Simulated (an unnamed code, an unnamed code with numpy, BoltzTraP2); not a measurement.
**NaCl: polar coupling, polarons and model mobilities**

Wanted: Fröhlich constants, polaron energies and a first estimate of mobilities in NaCl.

Calculated with the unnamed code; DFT PBE, scalar-relativistic, plane waves, PAW.

The database entry behind the starting cell differs from later determinations by our own check (an axis about 0.4 % short against later determinations), so it need not match the best structure at ambient conditions.

### 1. The structure

Symmetry: Fm-3m, No. 225, cubic system. Conventional cell: a = 5.620 Å, b = 5.620 Å, c = 5.620 Å, α = 90.00°, β = 90.00°, γ = 90.00°. Nearest to Na lie 6 Cl at 2.81 Å. Nearest to Cl lie 6 Na at 2.81 Å. Farther neighbours and most contacts between anions are not listed.

### 2. The cell as tabulated

The cell keeps its given size, so that the results do not carry the functional's error in volume. Symmetry or small forces leave the ions in place.

File input.yaml:

```yaml
crystal:
  lattice:
    - [0.0, 2.81, 2.81]
    - [2.81, 0.0, 2.81]
    - [2.81, 2.81, 0.0]
  atoms:
    - { symbol: Na, position: [0.0, 0.0, 0.0] }
    - { symbol: Cl, position: [0.5, 0.5, 0.5] }
kpoints:
  mp_grid: { grid: [8, 8, 8] }
hamiltonian:
  xc: pbe
scf:
  occupations: { method: gaussian, width: 0.02 }
output:
  forces: true
  stress: true
  eigenvalues: true
  populations: true
```

On the command line:

```
$ dft run input.yaml --threads 4 --pin off --max-ram 9216MiB --backend cpu --events-out ev --progress --plain --runs-dir out
```

Numbers of over 12 decimals in the logs are rounded to 6 here.

Log:

```text
Engine: dft, aarch64-unknown-linux-gnu
Pseudopotentials: kind: paw
Pseudopotential: Na, paw, valence charge 9, recommended cutoff 420 eV (normal), Na.paw
Pseudopotential: Cl, paw, valence charge 7, recommended cutoff 420 eV (normal), Cl.paw
Functional definition: PBE
  parameter kappa = 0.804
  parameter beta = 0.066725
  exchange = pbe_x(kappa = kappa, mu = beta*pi^2/3)
[...]
k-point 1: bands = [... 4 lower, -11.4457, 0.8126, 1.1450, 1.1450, 6.8351, 11.7129, 12.4212, 12.4212]
  k-point 2: bands = [... 4 lower, -11.3264, 0.0741, 1.0480, 1.0480, 7.8096, 11.1869, 12.5117, 12.5117]
  k-point 28: bands = [... 4 lower, -11.0830, -0.0193, -0.0193, 0.4215, 10.0275, 10.8855, 10.8855, 12.5501]
--- Löwdin populations: 2 sites ---
  site symbol       q [e]
     0     Na      8.3003
     1     Cl      7.6634
  spilling = 0.002270 (of n_electrons = 16.000000)
[key lines of the parts left out:]
SCF converged after 7 iterations
Free energy (F): -2569.549294 eV
Fermi energy:    3.760995 eV
P = ⅓ Tr σ = 1.0441 GPa (10.441 kbar)
```

The job ended after 0.45 s (4 threads of Arm Neoverse V2, shared host; peak memory 0.29 GiB; 1.3 s of CPU time).

This step gave:

| Quantity | Value |
| --- | --- |
| free energy | -2569.5493 eV |
| pressure | 1.044 GPa |
| energy per atom | -1284.7746 eV |
| volume per atom | 22.19 Å³ |
| VBM k | 0, 0, 0 |
| CBM k | 0, 0, 0 |
| gap on the ground-state mesh | 5.149 eV |
| direct gap on the ground-state mesh | 5.149 eV |

At this level the gap is 5.15 eV on the k-mesh of the self-consistent run, which can miss the band edges.

### 3. Effective masses

Central differences along 13 directions give the curvature at each extremum. Two step lengths are used, which the caption names.

input.yaml, the sections that differ from step 2:

```yaml
scf:
  occupations: { method: gaussian, width: 0.01 }
  n_extra_bands: 8
output:
  eigenvalues: true
  eigenstates:
    kpoints:
      - [0.0, 0.0, 0.0]
      - [0.0, 0.003577803, 0.003577803]
      - [0.003577803, 0.0, 0.003577803]
      - [0.003577803, 0.003577803, 0.0]
      - [0.002529889, 0.002529889, 0.005059778]
      - [-0.002529889, 0.002529889, 0.0]
      - [0.002529889, 0.005059778, 0.002529889]
      - [-0.002529889, 0.0, 0.002529889]
      [... 98 more points cut here ...]
checkpoint:
  read: start.run
  write: ck
  compress: false
  write_wavefunctions: false
  write_every: 100000
# crystal, kpoints, hamiltonian: as in step 2
```

Log:

```text
Warning: checkpoint.read: basis.xc_grid differs: saved 2, current 1 (points along each axis for each point of the dense box; where the key is left out runs that use forces, runs that use the stress, dielectric runs by a finite field, finite-displacement phonons, runs of phonons.displacement_patterns under a GGA or a meta-GGA, phonons by method: dfpt, dielectric runs by the response, runs on support functions, runs on [...]
[...]
--- Band table (eV; the first three rows and the last of 29) ---
  k-point 0: bands = [... 4 lower, -11.4939, 1.1864, 1.1864, 1.1864, 6.3353, 12.2295, 12.2295, 12.2295, ... 4 higher]
  k-point 1: bands = [... 4 lower, -11.4458, 0.8125, 1.1449, 1.1449, 6.8351, 11.7129, 12.4212, 12.4212, ... 4 higher]
  k-point 2: bands = [... 4 lower, -11.3266, 0.0740, 1.0479, 1.0479, 7.8095, 11.1868, 12.5118, 12.5118, ... 4 higher]
  k-point 28: bands = [... 4 lower, -11.0832, -0.0194, -0.0194, 0.4214, 10.0276, 10.8854, 10.8854, 12.5502, ... 4 higher]
[key lines of the parts left out:]
SCF converged after 3 iterations
Free energy (F): -2569.549272 eV
Fermi energy:    3.760876 eV
```

Elapsed: 0.93 s, on 4 threads; peak memory 0.27 GiB.

This step gave:

```
gap                             : 5.149 eV
least direct gap at the extrema : 5.149 eV
```

Principal masses from central differences at 0.008 and 0.03 1/Å; none where several bands meet, where no mass tensor could be fitted or where the gap at the point is too small for a parabola. Band extrema:

```
      band  point  k1  k2  k3  valleys in the zone  degeneracy  E - E_VBM (eV)  direct gap there (eV)  m1 (m_e)  m2 (m_e)  m3 (m_e)  DOS mass of one valley (m_e)  conductivity mass (m_e)  non-parabolicity (1/eV)
conduction      Γ   0   0   0                    1           1           5.149                  5.149     0.398     0.398     0.398                         0.398                    0.398                        -
   valence      Γ   0   0   0                    1           3               0                  5.149         -         -         -                             -                        -                        -
```

The refined gap is 5.149 eV, within a few meV of the value on the ground-state mesh. The valence top is threefold here, which spin–orbit coupling would split.

### 4. Deformation potentials

Levels of different cells share no zero. Differences between bands need none; single edges are taken against the potential at the nuclei and a deep semicore band.

This step: DFT PBE, scalar-relativistic, plane waves, PAW (unnamed code with numpy post-processing).

This step gave:

| Item | Value |
| --- | --- |
| bulk modulus | 28.4 GPa |
| conduction volume potential | -2.027 eV, from the deepest semicore band |
| valence volume potential | 1.898 eV, from the deepest semicore band |
| C11 | 58.1 GPa |
| C12 | 13.5 GPa |
| C44 | 12.6 GPa |
| shear deformation potential b | 0.265 eV (Bir-Pikus, valence band at Γ) |
| shear deformation potential d | -2.158 eV (Bir-Pikus, valence band at Γ) |
| effective acoustic potentials | 2.03, 3.31 eV, electrons and holes, as the scattering model takes them: the volume part, with a shear part where a uniaxial potential or b and d were obtained; below cubic symmetry the r.m.s. over the strain directions that were run, each counted once |
| volume deformation potential of the gap | -3.925 eV, dE_gap/dlnV |
| pressure coefficient of the gap | 138.3 meV/GPa |

Central differences at +-0.005; hydro per unit volume strain; trig: xy = yz = xz; mean over a degenerate set; potential at the nuclei: smooth potential under a Gaussian of 0.2 Å, mean over atoms; neither reference gives absolute potentials. Deformation, by row:

| strain | band | point | kx (Å⁻¹) | ky (Å⁻¹) | kz (Å⁻¹) | dE/d(strain), from the electrostatic potential at the nuclei (eV) | the same from the deepest semicore band (eV) | lowest branch less the mean (eV) | highest branch less the mean (eV) |
| --- | --- | --- | --- | --- | --- | --- | --- | --- | --- |
| hydro | conduction | Γ | 0 | 0 | 0 | -3.261 | -2.027 | - | - |
| hydro | valence | Γ | 0 | 0 | 0 | 0.664 | 1.898 | 0 | 0 |
| zz | conduction | Γ | 0 | 0 | 0 | -3.254 | -2.03 | - | - |
| zz | valence | Γ | 0 | 0 | 0 | 0.665 | 1.889 | -0.265 | 0.53 |
| trig | conduction | Γ | 0 | 0 | 0 | 0.007 | -0.018 | - | - |
| trig | valence | Γ | 0 | 0 | 0 | -0.002 | -0.027 | -7.476 | 3.738 |

One per cent more volume, by uniform scaling, moves the gap of 5.15 eV by -39 meV.

### 5. Zone-centre phonons and dielectric response

Polar scattering is set by the two dielectric constants and the longitudinal optical modes, which linear response at the zone centre gives.

This step: DFT PBE, scalar-relativistic, plane waves, PAW (unnamed code).

input.yaml, the sections that differ from step 3:

```yaml
scf:
  occupations: { method: fixed }
output:
  eigenvalues: true
phonons:
  method: dfpt
  dielectric: true
  rigid_motions: translations
# crystal, kpoints, hamiltonian: as in step 3
# checkpoint: removed
```

Log:

```text
[...]
Crystal: 2 atoms, lattice volume = 44.376 Å³
Basis set: ecut = 420 eV, 893 PW (Γ), exchange–correlation on 54×54×54 points (8 copies of the dense FFT grid, shifted against one another)
Bands: 12, of which v1, the nominal top of the filled ones, is band 8 counted from 1 (7 counted from 0)
Symmetry: 48 space group operations
k-points: 59 of 512 (irreducible under 8 space group operations, time reversal used)
[...]
optical modes at Γ + LO–TO along q̂ = [1.0000, 0.0000, 0.0000]:
      ω (cm⁻¹)  modes    IR ((D/Å)²/amu)
[...]
optical modes at Γ + LO–TO along q̂ = [0.0000, 1.0000, 0.0000]:
      ω (cm⁻¹)  modes    IR ((D/Å)²/amu)
        167.73      2             3.9701
        257.09      1             1.9851
  optical modes at Γ + LO–TO along q̂ = [0.0000, 0.0000, 1.0000]:
      ω (cm⁻¹)  modes    IR ((D/Å)²/amu)
        167.73      2             3.9701
        257.09      1             1.9851
[key lines of the parts left out:]
SCF converged after 10 iterations
Free energy (F): -2569.549294 eV
Fermi energy:    1.186292 eV
```

Wall time 3.9 s (4 threads); peak memory 0.39 GiB; 14 s of CPU time.

This step gave:

```yaml
gamma_frequencies: 0, 0, 0, 167.7, 167.7, 167.7 cm⁻¹ (negative: imaginary), no LO-TO term
point_group: m-3m
```

ε∞:

```
2.51 0.00 0.00
0.00 2.51 0.00
0.00 0.00 2.51
```

ε₀ (ions relaxed, fixed cell):

```
5.90 0.00 0.00
0.00 5.90 0.00
0.00 0.00 5.90
```

Born charge (rows field, columns displacement) (e), principal values of the symmetric part by kind of site:

```
atom  atoms with these values    low  middle   high   mean
 Na1                        1   1.10    1.10   1.10   1.10
 Cl2                        1  -1.10   -1.10  -1.10  -1.10
```

In full for Na1:

```
1.10 0.00 0.00
0.00 1.10 0.00
0.00 0.00 1.10
```

Transverse modes. Infrared lines, with heights relative to the strongest:

```
position (cm⁻¹)  label  IR intensity ((D/A)^2/amu), degenerate modes summed, relative
            168    T1u                                                            100
```

No LO-TO term; unit eigenvectors of the mass-weighted matrix. Modes at Γ, with each element's share of the kinetic energy:

```
mode  frequency (cm⁻¹)  symmetry  Na %  Cl %
   1               0.0       T1u    39    61
   2               0.0       T1u    39    61
   3               0.0       T1u    39    61
   4             167.7       T1u    61    39
   5             167.7       T1u    61    39
   6             167.7       T1u    61    39
```

Displacements in mode 6 (167.7 cm⁻¹), the largest set to 1:
```
Na1  0.00  0.00  1.00
Cl2  0.00  0.00 -0.65
```

The ions raise the dielectric constant from 2.51 to 5.90, as means over the axes. At Γ itself the modes leave out the LO-TO term; with it the longitudinal polar modes lie above their transverse partners.

### 6. Polaron and mobility models

The masses and dielectric data now enter closed formulas: Feynman's polaron for polar coupling, and, with the potentials and the stiffness, relaxation times for acoustic, polar and impurity scattering.

This step: DFT PBE, scalar-relativistic, plane waves, PAW (unnamed code with numpy post-processing).

This step gave:

| Quantity | Value |
| --- | --- |
| electron hydrogenic level | 155 meV, effective-mass donor or acceptor, conductivity mass and static constant |
| electron bohr radius | 7.86 Å |

Parabolic valleys; elastic rates added, polar scattering with in-scattering (Rode's ladder). Electrons at 300 K, model:

| n = N_ionised (cm^-3) | mobility (cm²/Vs) | \|S\| (uV/K) | conductivity (S/cm) | power factor (uW/cm K²) |
| --- | --- | --- | --- | --- |
| 1.00e15 | 36.5 | 943 | 0.00584 | 0.00519 |
| 1.00e16 | 36.1 | 745 | 0.0578 | 0.0321 |
| 1.00e17 | 34.1 | 551 | 0.547 | 0.166 |
| 1.00e18 | 29.6 | 365 | 4.75 | 0.633 |
| 1.00e19 | 26.4 | 190 | 42.3 | 1.52 |
| 1.00e20 | 28.6 | 62 | 459 | 1.78 |

Isotropic Froehlich model, one effective LO mode; binding, v, w, mass and radius near 0 K, while the mobility takes v and w at 300 K. Polarons, by row:

```
 carrier  Froehlich alpha  alpha hw (meV)  Feynman binding energy (meV)     v     w  model mass v²/w² (band masses)  radius (Å)  Hellwarth mobility at 300 K (cm²/Vs)
electron             2.98            94.9                          99.6  3.38  2.51                            1.81        24.4                                  16.8
    hole             8.94             285                           366  9.82  1.27                            59.6        3.22                                 0.131
```

300 K, model. The mobility, electron, mobility by carriers:

| carriers (cm^-3) | mobility, electron, mobility (cm²/Vs) |
| --- | --- |
| 1.0e15 | 36.5 |
| 1.0e16 | 36.1 |
| 1.0e17 | 34.1 |
| 1.0e18 | 29.6 |
| 1.0e19 | 26.4 |
| 1.0e20 | 28.6 |

Models at n = N_ionised = 1e16 cm^-3; no intervalley or optical deformation scattering. Table of electron mobility by temperature; values in cm²/Vs:

| temperature (K) | Hellwarth polaron | acoustic | polar optical | impurity | total |
| --- | --- | --- | --- | --- | --- |
| 100 | 103 | 38700 | 664 | 3780 | 476 |
| 150 | 39.7 | 21100 | 162 | 5930 | 147 |
| 200 | 25.4 | 13700 | 76.9 | 8280 | 73.4 |
| 300 | 16.8 | 7460 | 36.7 | 13400 | 36.1 |
| 400 | 13.8 | 4850 | 26 | 19100 | 25.7 |
| 500 | 12.2 | 3470 | 21.3 | 25200 | 21.1 |
| 700 | 10.5 | 2090 | 17 | 38500 | 16.8 |

Models at n = N_ionised = 1e16 cm^-3; no intervalley or optical deformation scattering. The hole mobility, Hellwarth polaron by temperature:

| temperature (K) | hole mobility, Hellwarth polaron (cm²/Vs) |
| --- | --- |
| 100 | 2.33 |
| 150 | 0.55 |
| 200 | 0.251 |
| 300 | 0.131 |
| 400 | 0.115 |
| 500 | 0.116 |
| 700 | 0.128 |

Formulas: α = (e²/4πε₀ħ)(1/ε∞ − 1/ε₀)√(m/2ħω) with the density-of-states mass of one valley; Feynman's variational v and w at temperature (Ōsaka), with Hellwarth's mobility on the conductivity mass; acoustic rate ∝ D² kT g(E)/C; Brooks–Herring impurities; elastic rates added at each energy, and the polar term solved with its in-scattering on Rode's ladder of energies E ± ħω; hydrogenic level 13.6 eV · m/ε₀² on the conductivity mass. The relaxation-time rows were computed again from the same inputs, since a first pass had left out the in-scattering and read low.

The models took:

| Property | Result |
| --- | --- |
| masses from | DFT PBE, scalar-relativistic, plane waves, PAW  |
| coupling from | DFT PBE, scalar-relativistic, plane waves, PAW  |
| ε∞ | 2.513  |
| ε static | 5.905  |
| LO energy | 31.88 meV, effective (Hellwarth-Biaggio B) |
| longitudinal modulus | 50.3 GPa |
| potential reference | deepest semicore band  |
| electron DOS mass | 0.398 m_e, one valley and band |
| electron conductivity mass | 0.398 m_e |
| electron valleys or bands | 1  |
| electron deformation potential | 2.03 eV (0.5 at least) |
| hole DOS mass | 3.58 m_e, one valley and band |
| hole conductivity mass | 3.11 m_e |
| hole valleys or bands | 3  |

### 7. Results

```json
{"electron polaron": "α = 2.98, binding 99.6 meV, Hellwarth mobility (polar modes) 16.8 cm²/Vs at 300 K", "hole polaron": "α = 8.94, binding 366 meV, Hellwarth mobility (polar modes) 0.131 cm²/Vs at 300 K", "electron mobility, model, 300 K, 1e17 cm⁻³": "34.1 cm²/Vs", "electron hydrogenic level": "155 meV, effective-mass donor or acceptor, conductivity mass and static constant", "electron bohr radius": "7.86 Å"}
```

In words: The relaxation-time mobilities include in-scattering, computed again from the inputs after a first pass without it. The electron couples with intermediate strength. The hole couples strongly (α over 6): the continuum model fails near the lattice spacing, and a small polaron is likely. No relaxation-time mobility is given for the hole: its polar coupling is too strong for a scattering picture. The continuum model cannot tell whether a carrier traps itself on a few atoms, as holes do in many halides and oxides. The polaron radius of the hole lies under the size of the cell, where the continuum picture fails. Two models stand side by side: the polaron model dresses the carrier and counts polar modes alone, while the relaxation-time model keeps the bare mass and adds acoustic and impurity scattering, so their mobilities need not agree. Hellwarth's formula also reads low where kT is well under the phonon energy, by about 3kT/2ħω. For electrons at 300 K and 1e16 cm⁻³ the polar optical scattering limits the model's mobility. These are closed-form models on parabolic, isotropic bands, good for trends. They leave out intervalley, optical deformation and piezoelectric scattering, so where polar coupling is weak the mobilities can be several times too high, for holes up to ten times. Semilocal functionals usually give gaps that are too small, and light masses that are too light along with them. The cell is held at the given size, where this functional leaves a pressure of 1.0 GPa; gaps, masses and elastic constants belong to that cell. Without spin–orbit coupling the valence top is threefold; the coupling would split off one band and change the heavy-hole masses.

[Launcher and loader lines and one remark on files are left out of these logs.]

[Logs are printed without paths, hosts, clocks, repeated set-up lines and the standing remarks that a program may print on its own settings, such as how far it seeks lower states.]

[Hosts, paths, dates, database ids (printed as entryN), source tags and the programs' standing remarks are cut or masked in the printed files.]
